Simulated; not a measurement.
# An extra electron or hole in a frame of liquid gamma-butyrolactone from 320 K (180 atoms)

Does an extra electron or hole in a frame of liquid gamma-butyrolactone from 320 K (180 atoms) stay spread out, or do the atoms trap it?

Calculated with an electronic-structure code; Kohn-Sham DFT, PBE+D4, PAW (set soft_2), plane waves.

**1. The structure**

The cell holds 180 atoms: 30 O, 60 C and 90 H. Cell: a = 12.380 Å, b = 12.380 Å, c = 12.380 Å, α = 90.0°, β = 90.0°, γ = 90.0°. 15 gamma-butyrolactone placed at random, at 1.13 g/cm³; overlaps pushed apart, then 10 ps at 470 K with MMFF94 bonds, angles, torsions, charges and radii (Halgren, J. Comput. Chem. 17, 490 (1996)) in harmonic and 12-6 forms. Snapshot after 20 ps at 320 K and fixed volume.

Limits known from the start: The network of contacts between molecules at the start is that of the classical potential that made the cell, and needn't be the one that DFT or experiment would give. Sampling is at Γ alone, for a cell whose shortest periodic width is 12 Å. The liquid is relaxed first, so the results are those of a frozen frame at zero temperature.

**2. Single point at the start**

A single point comes first, to see the forces before anything moves.

File input.yaml:

```yaml
crystal:
  lattice:
    - [12.3805, 0.0, 0.0]
    - [0.0, 12.3805, 0.0]
    - [0.0, 0.0, 12.3805]
  atoms:
    - { symbol: O, position: [0.25813, 0.91119, 0.45506] }
    - { symbol: C, position: [0.23967, 0.89792, 0.54994] }
    - { symbol: C, position: [0.1318, 0.90479, 0.59784] }
    - { symbol: C, position: [0.1506, 0.86516, 0.70838] }
    - { symbol: C, position: [0.25995, 0.90193, 0.72693] }
    - { symbol: O, position: [0.3138, 0.8801, 0.62791] }
    - { symbol: H, position: [0.10557, 0.98915, 0.58685] }
    - { symbol: H, position: [0.07666, 0.85469, 0.55875] }
    - { symbol: H, position: [0.08915, 0.89328, 0.7676] }
    - { symbol: H, position: [0.15243, 0.77622, 0.71049] }
    - { symbol: H, position: [0.29607, 0.85303, 0.79022] }
    - { symbol: H, position: [0.27574, 0.98724, 0.74632] }
    - { symbol: O, position: [0.8412, 0.10222, 0.01947] }
    - { symbol: C, position: [0.90391, 0.126, 0.94762] }
    - { symbol: C, position: [0.02174, 0.08128, 0.93315] }
    - { symbol: C, position: [0.06647, 0.14855, 0.83863] }
    - { symbol: C, position: [0.96281, 0.18939, 0.78518] }
    - { symbol: O, position: [0.87556, 0.1868, 0.86079] }
    - { symbol: H, position: [0.07207, 0.08848, 0.00709] }
    - { symbol: H, position: [0.01767, 0.99269, 0.90531] }
    - { symbol: H, position: [0.11137, 0.22116, 0.87037] }
    - { symbol: H, position: [0.10748, 0.10318, 0.78168] }
    - { symbol: H, position: [0.94454, 0.1353, 0.71759] }
    - { symbol: H, position: [0.9712, 0.27661, 0.75763] }
    - { symbol: O, position: [0.03373, 0.34382, 0.07218] }
    - { symbol: C, position: [0.12394, 0.36248, 0.11302] }
    - { symbol: C, position: [0.1449, 0.37828, 0.23535] }
    - { symbol: C, position: [0.25061, 0.43743, 0.23328] }
    - { symbol: C, position: [0.30429, 0.38885, 0.14055] }
    - { symbol: O, position: [0.22445, 0.36192, 0.06018] }
    - { symbol: H, position: [0.07911, 0.42318, 0.27104] }
    - { symbol: H, position: [0.14841, 0.29486, 0.26476] }
    [... 142 atom lines left out ...]
    - { symbol: H, position: [0.63981, 0.13414, 0.9622] }
    - { symbol: H, position: [0.64345, 0.15555, 0.10216] }
    - { symbol: H, position: [0.50555, 0.99407, 0.01392] }
    - { symbol: H, position: [0.44927, 0.10185, 0.09705] }
    - { symbol: H, position: [0.33661, 0.12514, 0.95019] }
    - { symbol: H, position: [0.44109, 0.11572, 0.85496] }
kpoints:
  mp_grid: { grid: [1, 1, 1] }
hamiltonian:
  xc: pbe
  dispersion: d4
scf:
  occupations: { method: fermi_dirac, width: 0.05 }
output:
  forces: true
```

The run is started by

```
> dft run input.yaml --threads 4 --pin off --max-ram 8192MiB --backend cpu --events-out ev --progress --plain --runs-dir out
```

Numbers of over 12 decimals in the logs are rounded to 6 here.

Log:

```text
Engine: dft, aarch64-unknown-linux-gnu
Pseudopotentials: kind: paw
Pseudopotential: O, paw, valence charge 6, recommended cutoff 420 eV (normal), O.paw
Pseudopotential: C, paw, valence charge 4, recommended cutoff 420 eV (normal), C.paw
Pseudopotential: H, paw, valence charge 1, recommended cutoff 420 eV (normal), H.paw
[... 5 lines on functional and potentials left out ...]
Crystal: 180 atoms, lattice volume = 1897.643 Å³
Basis set: ecut = 420 eV, 37121 PW (Γ), exchange–correlation on 180×180×180 points (8 copies of the dense FFT grid, shifted against one another)
Bands: 435, of which v1, the nominal top of the filled ones, is band 255 counted from 1 (254 counted from 0)
Symmetry: 1 space group operations
Space group: P1 (ITA 1), of the structure as read, at distance tolerance 1.2e-4 Å
k-points: 1
[... 7 lines on functional and potentials left out ...]
Initial density: superposition of atomic densities (neutral atoms: chi_scale 0, normalization atom), corrected by the library's trained network
Initial wavefunctions: pseudopotential atomic-orbital guess
Functional: x = pbe(κ = 0.804, μ = 0.219515), c = pbe(β = 0.066725)
SCF iter   1: F=—  HF=-33507.410685 eV  |F-HF|=—  |Δ(HF+E_count)|=         —  Δρ=6.39e-3  dr2=7.17e-1  ethr=1.77e-3  ⟨swp⟩=6.0  Hψ=1983  notcnv=0  defer=44
preconditioner: auto → Resta (q_TF=auto, 2.192 Å⁻¹)  ε∞=2.4  [insulator: Δε(μ)=4.624 eV  Ē_g=16.389 eV  σ=0.050 eV  W_gap=1.00  n_scr=340 (ndim 8)  ℏωp=19.2 eV  f_vac=0.247  D(μ)=0.00/eV (n_scr^D=0)  ε∞_Penn≈2.4]
SCF iter   2: F=—  HF=-33507.307691 eV  |F-HF|=—  |Δ(HF+E_count)|=   1.03e-1  Δρ=3.51e-3  dr2=1.65e-1  ethr=1.41e-4  ⟨swp⟩=2.0  Hψ=768  notcnv=0  defer=168
SCF iter   3: F=—  HF=-33507.299995 eV  |F-HF|=—  |Δ(HF+E_count)|=   7.70e-3  Δρ=1.58e-3  dr2=4.72e-2  ethr=3.23e-5  ⟨swp⟩=2.0  Hψ=519  notcnv=0  defer=29
automatic band count: iteration 3 solves 296 bands in place of 435: the levels show a gap, and the empty bands left out lie too high to hold charge; the band table lists the bands solved (type scf.n_extra_bands for more)
SCF iter   4: F=—  HF=-33507.301102 eV  |F-HF|=—  |Δ(HF+E_count)|=   1.11e-3  Δρ=4.70e-4  dr2=4.60e-3  ethr=9.26e-6  ⟨swp⟩=2.0  Hψ=507  notcnv=0  defer=29
SCF iter   5: F=—  HF=-33507.301214 eV  |F-HF|=—  |Δ(HF+E_count)|=   1.12e-4  Δρ=2.35e-4  dr2=1.08e-3  ethr=9.02e-7  ⟨swp⟩=2.0  Hψ=594  notcnv=0  defer=28
automatic band count: iteration 5 solves 295 bands in place of 296: the levels show a gap, and the empty bands left out lie too high to hold charge; the band table lists the bands solved (type scf.n_extra_bands for more)
SCF iter   6: F=—  HF=-33507.301161 eV  |F-HF|=—  |Δ(HF+E_count)|=   5.26e-5  Δρ=8.70e-5  dr2=1.38e-4  ethr=2.11e-7  ⟨swp⟩=2.0  Hψ=518  notcnv=0  defer=28
SCF iter   7: F=—  HF=-33507.301182 eV  |F-HF|=—  |Δ(HF+E_count)|=   2.07e-5  Δρ=4.63e-5  dr2=3.60e-5  ethr=2.70e-8  ⟨swp⟩=3.0  Hψ=520  notcnv=0  defer=28
SCF iter   8: F=—  HF=-33507.304389 eV  |F-HF|=—  |Δ(HF+E_count)|=   3.21e-3  Δρ=1.55e-5  dr2=3.75e-6  ethr=7.06e-9  ⟨swp⟩=3.0  Hψ=520  notcnv=0  defer=28
SCF iter   9: F=—  HF=-33507.304389 eV  |F-HF|=—  |Δ(HF+E_count)|=   1.01e-7  Δρ=5.56e-6  dr2=5.72e-7  ethr=7.34e-10  ⟨swp⟩=3.0  Hψ=507  notcnv=0  defer=28
SCF iter  10: F=—  HF=-33507.304389 eV  |F-HF|=—  |Δ(HF+E_count)|=   2.54e-8  Δρ=2.91e-6  dr2=1.50e-7  ethr=1.96e-11  ⟨swp⟩=5.0  Hψ=1071  notcnv=0
SCF iter  11: F=-33507.304389 eV  HF=-33507.304389 eV  |F-HF|=2.66e-9  |Δ(HF+E_count)|=   2.14e-8  Δρ=8.19e-7  dr2=1.35e-8  ethr=1.96e-11  ⟨swp⟩=4.0  Hψ=1003  notcnv=0
SCF 1 converged in 11 iterations: F = -33507.304389 eV  dr2 = 1.35e-8
  greatest PAW one-centre occupation: 0.880 electrons in one spin orbital (limit 2), on the O atom at site 144 (counted from 0), in its partial waves of l = 0
SCF converged after 11 iterations
Free energy (F): -33507.304389 eV
Harris-Foulkes:  -33507.304389 eV  (|F-HF|=2.66e-9)
Internal energy: -33507.304389 eV  (E = F + TS)
E sigma→0 (E₀):  -33507.304389 eV
Fermi energy:    1.399618 eV
--- Per-component energies (eV) ---
  E_band       = -4148.061606
  E_kinetic    = 12011.826497
  E_local      = -39860.069752  (includes V_loc(G=0)·N_el)
  E_nonlocal   = 3237.603885
  E_hartree    = 14720.467896
  E_xc         = -5898.878064
  E_vxc        = -7425.316785  (∫ρ·V_xc dr)
  E_paw        = -10761.652036  (= ΣΔE_a)
  E_vpaw       = -1552.992086  (= ΣTr[D̂ρ^β])
  E_aug_tail   = -0.050271  (compensation charges beyond the density's cutoff)
  E_ewald      = -6947.783715
  E_disp       = -8.768829  (pairwise vdW)
  E_smearing   = -0.000000  (= −TS)
  E_closure    = -0.000000  (closes the sum)
  Σ components = -33507.304389   (vs F -33507.304389, Δ=0.00e0)
--- Forces (eV/Å), atoms counted from 1 ---
  atom   1  O      1.13781281    -0.13941019    -0.54414204
  atom   2  C     -0.13187770    -0.02503402    -0.88169976
  atom   3  C     -0.49387201     0.90876078     0.07840817
  atom   4  C     -2.34679492     0.00212057     1.54930472
  atom   5  C      1.98931113     0.08584758     2.10979518
  atom   6  O      0.98493769     0.12439549    -1.05821604
  atom   7  H     -0.12541518     0.01209745     0.39602992
  atom   8  H     -1.23271955    -1.00647894    -1.42070228
  atom   9  H      0.43249088    -0.16013069    -0.13395770
  atom  10  H     -0.22512374     0.20942393    -0.10777999
  atom  11  H      0.55324800    -0.11680714     0.18131096
  atom  12  H     -0.45471843     0.14770100    -0.00172269
  atom  13  O      0.29607465     0.56134583    -0.40882244
  atom  14  C      0.69849056    -1.56584971     0.71560080
[...]
atom 179  H      0.24743011     0.44651434     0.41630393
  atom 180  H      0.42063015     0.22155854     0.19117316
  max |Σ_I F_I| component: 3.93e-5 eV/Å
```

Elapsed: 27 s, on 4 threads of Arm Neoverse V1, shared host; peak memory 2.5 GiB; 1.7 min of CPU time.

The r.m.s. force at the start is 1.0 eV/Å.

**3. Relaxation**

With the cell held, the atoms are moved downhill towards a nearby minimum.

File input.yaml:

```yaml
crystal:
  lattice:
    - [12.3805, 0.0, 0.0]
    - [0.0, 12.3805, 0.0]
    - [0.0, 0.0, 12.3805]
  atoms:
    [... the 180 atom lines of step 2 ...]
kpoints:
  mp_grid: { grid: [1, 1, 1] }
hamiltonian:
  xc: pbe
  dispersion: d4
scf:
  occupations: { method: fermi_dirac, width: 0.05 }
output:
  forces: true
relax:
  f_tol: 0.06
  max_steps: 150
```

Log:

```text
[...]
Crystal: 180 atoms, lattice volume = 1897.643 Å³
Basis set: ecut = 420 eV, 37121 PW (Γ), exchange–correlation on 180×180×180 points (8 copies of the dense FFT grid, shifted against one another)
Bands: 435, of which v1, the nominal top of the filled ones, is band 255 counted from 1 (254 counted from 0)
Symmetry: 1 space group operations
[...]
k-points: 1
[...]
SCF iter   1: F=—  HF=-33507.410686 eV  |F-HF|=—  |Δ(HF+E_count)|=         —  Δρ=6.39e-3  dr2=7.17e-1  ethr=1.77e-3  ⟨swp⟩=6.0  Hψ=1983  notcnv=0  defer=44
[...]
SCF iter   6: F=—  HF=-33507.304388 eV  |F-HF|=—  |Δ(HF+E_count)|=   4.48e-5  Δρ=8.63e-5  dr2=1.36e-4  ethr=2.10e-7  ⟨swp⟩=2.0  Hψ=518  notcnv=0  defer=168
SCF iter   7: F=-33507.304368 eV  HF=-33507.304394 eV  |F-HF|=2.65e-5  |Δ(HF+E_count)|=   6.22e-6  Δρ=4.66e-5  dr2=3.65e-5  ethr=1.76e-8  ⟨swp⟩=2.0  Hψ=1198  notcnv=0
SCF 1 converged in 7 iterations: F = -33507.304368 eV  dr2 = 3.65e-5
[...]
relax step   1: F+E_penalty+E_count = -33507.30436773 eV  Δ(F+E_penalty+E_count) = +0.000e0 eV  max|allowed force component| = 4.184e0 eV/Å  Δτ_max = 0.0000 Å  (7 SCF iters, dr2 threshold 9.00e-5 eV, accepted)
[...]
relax step   2: F+E_penalty+E_count = -33514.30611815 eV  Δ(F+E_penalty+E_count) = -7.002e0 eV  max|allowed force component| = 2.391e0 eV/Å  Δτ_max = 0.1994 Å  (7 SCF iters, dr2 threshold 1.00e-4 eV, accepted)
[...]
relax step   3: F+E_penalty+E_count = -33515.63247639 eV  Δ(F+E_penalty+E_count) = -1.326e0 eV  max|allowed force component| = 9.482e-1 eV/Å  Δτ_max = 0.1941 Å  (7 SCF iters, dr2 threshold 1.00e-4 eV, accepted)
relax step   4: F+E_penalty+E_count = -33516.00496591 eV  Δ(F+E_penalty+E_count) = -3.725e-1 eV  max|allowed force component| = 3.873e-1 eV/Å  Δτ_max = 0.1456 Å  (7 SCF iters, dr2 threshold 1.00e-4 eV, accepted)
relax step   5: F+E_penalty+E_count = -33516.15447820 eV  Δ(F+E_penalty+E_count) = -1.495e-1 eV  max|allowed force component| = 3.167e-1 eV/Å  Δτ_max = 0.1509 Å  (7 SCF iters, dr2 threshold 2.36e-5 eV, accepted)
relax step   6: F+E_penalty+E_count = -33516.26891451 eV  Δ(F+E_penalty+E_count) = -1.144e-1 eV  max|allowed force component| = 2.395e-1 eV/Å  Δτ_max = 0.1950 Å  (7 SCF iters, dr2 threshold 1.67e-5 eV, accepted)
relax step   7: F+E_penalty+E_count = -33516.35774684 eV  Δ(F+E_penalty+E_count) = -8.883e-2 eV  max|allowed force component| = 2.226e-1 eV/Å  Δτ_max = 0.1938 Å  (7 SCF iters, dr2 threshold 3.28e-5 eV, accepted)
relax step   8: F+E_penalty+E_count = -33516.43915090 eV  Δ(F+E_penalty+E_count) = -8.140e-2 eV  max|allowed force component| = 2.164e-1 eV/Å  Δτ_max = 0.1999 Å  (7 SCF iters, dr2 threshold 2.83e-5 eV, accepted)
relax step   9: F+E_penalty+E_count = -33516.51326989 eV  Δ(F+E_penalty+E_count) = -7.412e-2 eV  max|allowed force component| = 2.353e-1 eV/Å  Δτ_max = 0.1954 Å  (7 SCF iters, dr2 threshold 4.04e-5 eV, accepted)
relax step  10: F+E_penalty+E_count = -33516.56984423 eV  Δ(F+E_penalty+E_count) = -5.657e-2 eV  max|allowed force component| = 2.225e-1 eV/Å  Δτ_max = 0.1950 Å  (7 SCF iters, dr2 threshold 5.24e-5 eV, accepted)
relax step  11: F+E_penalty+E_count = -33516.61189047 eV  Δ(F+E_penalty+E_count) = -4.205e-2 eV  max|allowed force component| = 2.504e-1 eV/Å  Δτ_max = 0.1950 Å  (7 SCF iters, dr2 threshold 4.42e-5 eV, accepted)
relax step  12: F+E_penalty+E_count = -33516.64403704 eV  Δ(F+E_penalty+E_count) = -3.215e-2 eV  max|allowed force component| = 2.873e-1 eV/Å  Δτ_max = 0.1745 Å  (7 SCF iters, dr2 threshold 5.60e-5 eV, accepted)
relax step  13: F+E_penalty+E_count = -33516.67049377 eV  Δ(F+E_penalty+E_count) = -2.646e-2 eV  max|allowed force component| = 2.695e-1 eV/Å  Δτ_max = 0.1391 Å  (7 SCF iters, dr2 threshold 8.25e-5 eV, accepted)
relax step  14: F+E_penalty+E_count = -33516.70333450 eV  Δ(F+E_penalty+E_count) = -3.284e-2 eV  max|allowed force component| = 2.766e-1 eV/Å  Δτ_max = 0.1897 Å  (7 SCF iters, dr2 threshold 6.39e-5 eV, accepted)
relax step  15: F+E_penalty+E_count = -33516.72670220 eV  Δ(F+E_penalty+E_count) = -2.337e-2 eV  max|allowed force component| = 2.630e-1 eV/Å  Δτ_max = 0.1410 Å  (7 SCF iters, dr2 threshold 6.73e-5 eV, accepted)
relax step  16: F+E_penalty+E_count = -33516.75102744 eV  Δ(F+E_penalty+E_count) = -2.433e-2 eV  max|allowed force component| = 2.413e-1 eV/Å  Δτ_max = 0.1770 Å  (7 SCF iters, dr2 threshold 6.25e-5 eV, accepted)
relax step  17: F+E_penalty+E_count = -33516.76519992 eV  Δ(F+E_penalty+E_count) = -1.417e-2 eV  max|allowed force component| = 2.267e-1 eV/Å  Δτ_max = 0.1585 Å  (7 SCF iters, dr2 threshold 4.90e-5 eV, accepted)
relax step  18: F+E_penalty+E_count = -33516.77734990 eV  Δ(F+E_penalty+E_count) = -1.215e-2 eV  max|allowed force component| = 1.726e-1 eV/Å  Δτ_max = 0.0678 Å  (6 SCF iters, dr2 threshold 4.33e-5 eV, accepted)
relax step  19: F+E_penalty+E_count = -33516.78882491 eV  Δ(F+E_penalty+E_count) = -1.148e-2 eV  max|allowed force component| = 6.335e-2 eV/Å  Δτ_max = 0.0800 Å  (7 SCF iters, dr2 threshold 1.73e-5 eV, accepted)
relax step  20: F+E_penalty+E_count = -33516.79690761 eV  Δ(F+E_penalty+E_count) = -8.083e-3 eV  max|allowed force component| = 8.781e-2 eV/Å  Δτ_max = 0.1231 Å  (10 SCF iters, accepted)
relax step  21: F+E_penalty+E_count = -33516.80235069 eV  Δ(F+E_penalty+E_count) = -5.443e-3 eV  max|allowed force component| = 1.126e-1 eV/Å  Δτ_max = 0.1188 Å  (10 SCF iters, accepted)
relax step  22: F+E_penalty+E_count = -33516.80635150 eV  Δ(F+E_penalty+E_count) = -4.001e-3 eV  max|allowed force component| = 7.279e-2 eV/Å  Δτ_max = 0.0327 Å  (6 SCF iters, dr2 threshold 1.27e-5 eV, accepted)
relax step  23: F+E_penalty+E_count = -33516.81102189 eV  Δ(F+E_penalty+E_count) = -4.670e-3 eV  max|allowed force component| = 6.560e-2 eV/Å  Δτ_max = 0.0751 Å  (9 SCF iters, accepted)
relax step  24: F+E_penalty+E_count = -33516.81399991 eV  Δ(F+E_penalty+E_count) = -2.978e-3 eV  max|allowed force component| = 6.053e-2 eV/Å  Δτ_max = 0.1131 Å  (10 SCF iters, accepted)
[...]
relax step  25: F+E_penalty+E_count = -33516.81605054 eV  Δ(F+E_penalty+E_count) = -2.051e-3 eV  max|allowed force component| = 5.411e-2 eV/Å  Δτ_max = 0.0689 Å  (9 SCF iters, accepted)
SCF converged after 9 iterations
Free energy (F): -33516.816051 eV
[...]
Internal energy: -33516.816051 eV  (E = F + TS)
E sigma→0 (E₀):  -33516.816051 eV
Fermi energy:    1.424495 eV
[...]
Σ components = -33516.816051   (vs F -33516.816051, Δ=0.00e0)
--- Forces (eV/Å), atoms counted from 1 ---
  atom   1  O     -0.00223904    -0.00450697    -0.00090775
  atom   2  C      0.00426335    -0.00444952     0.01247307
  atom   3  C     -0.00704319    -0.01028747    -0.00593008
  atom   4  C      0.00583863    -0.00142530    -0.00167632
[...]
atom 180  H      0.00238479     0.00021743    -0.00307366
  max |Σ_I F_I| component: 5.43e-5 eV/Å
--- Relaxed structure (25 steps of the walk, 25 accepted, 0 SCFs on fresh bases) ---
  F+E_penalty+E_count = -33516.81605054 eV   max|allowed force component| = 5.411e-2 eV/Å
  atoms:
    - { symbol: O, position: [0.316125, 0.895984, 0.499786] }
    - { symbol: C, position: [0.276139, 0.890048, 0.589325] }
    - { symbol: C, position: [0.162850, 0.921220, 0.624193] }
    - { symbol: C, position: [0.150788, 0.867419, 0.734443] }
[...]
- { symbol: H, position: [0.325369, 0.147965, 0.883768] }
```

Wall time 9.3 min (4 threads); peak memory 2.5 GiB; 36 min of CPU time.

The relaxation converged after 25 steps, 9.51 eV below its start, with a largest force component of 0.054 eV/Å.

[end of part 1 of 4]

[Logs are printed without paths, hosts, clocks, repeated set-up lines and the standing remarks that a program may print on its own settings, such as how far it seeks lower states.]

[Hosts, paths, dates, database ids (printed as entryN), source tags and the programs' standing remarks are cut or masked in the printed files.]

[The MMFF94 radii named for the starting cell were scaled by 0.96; in molecules described by MMFF94, hydrogen bound to N, O or S took a small fixed 12-6 site in their place.]
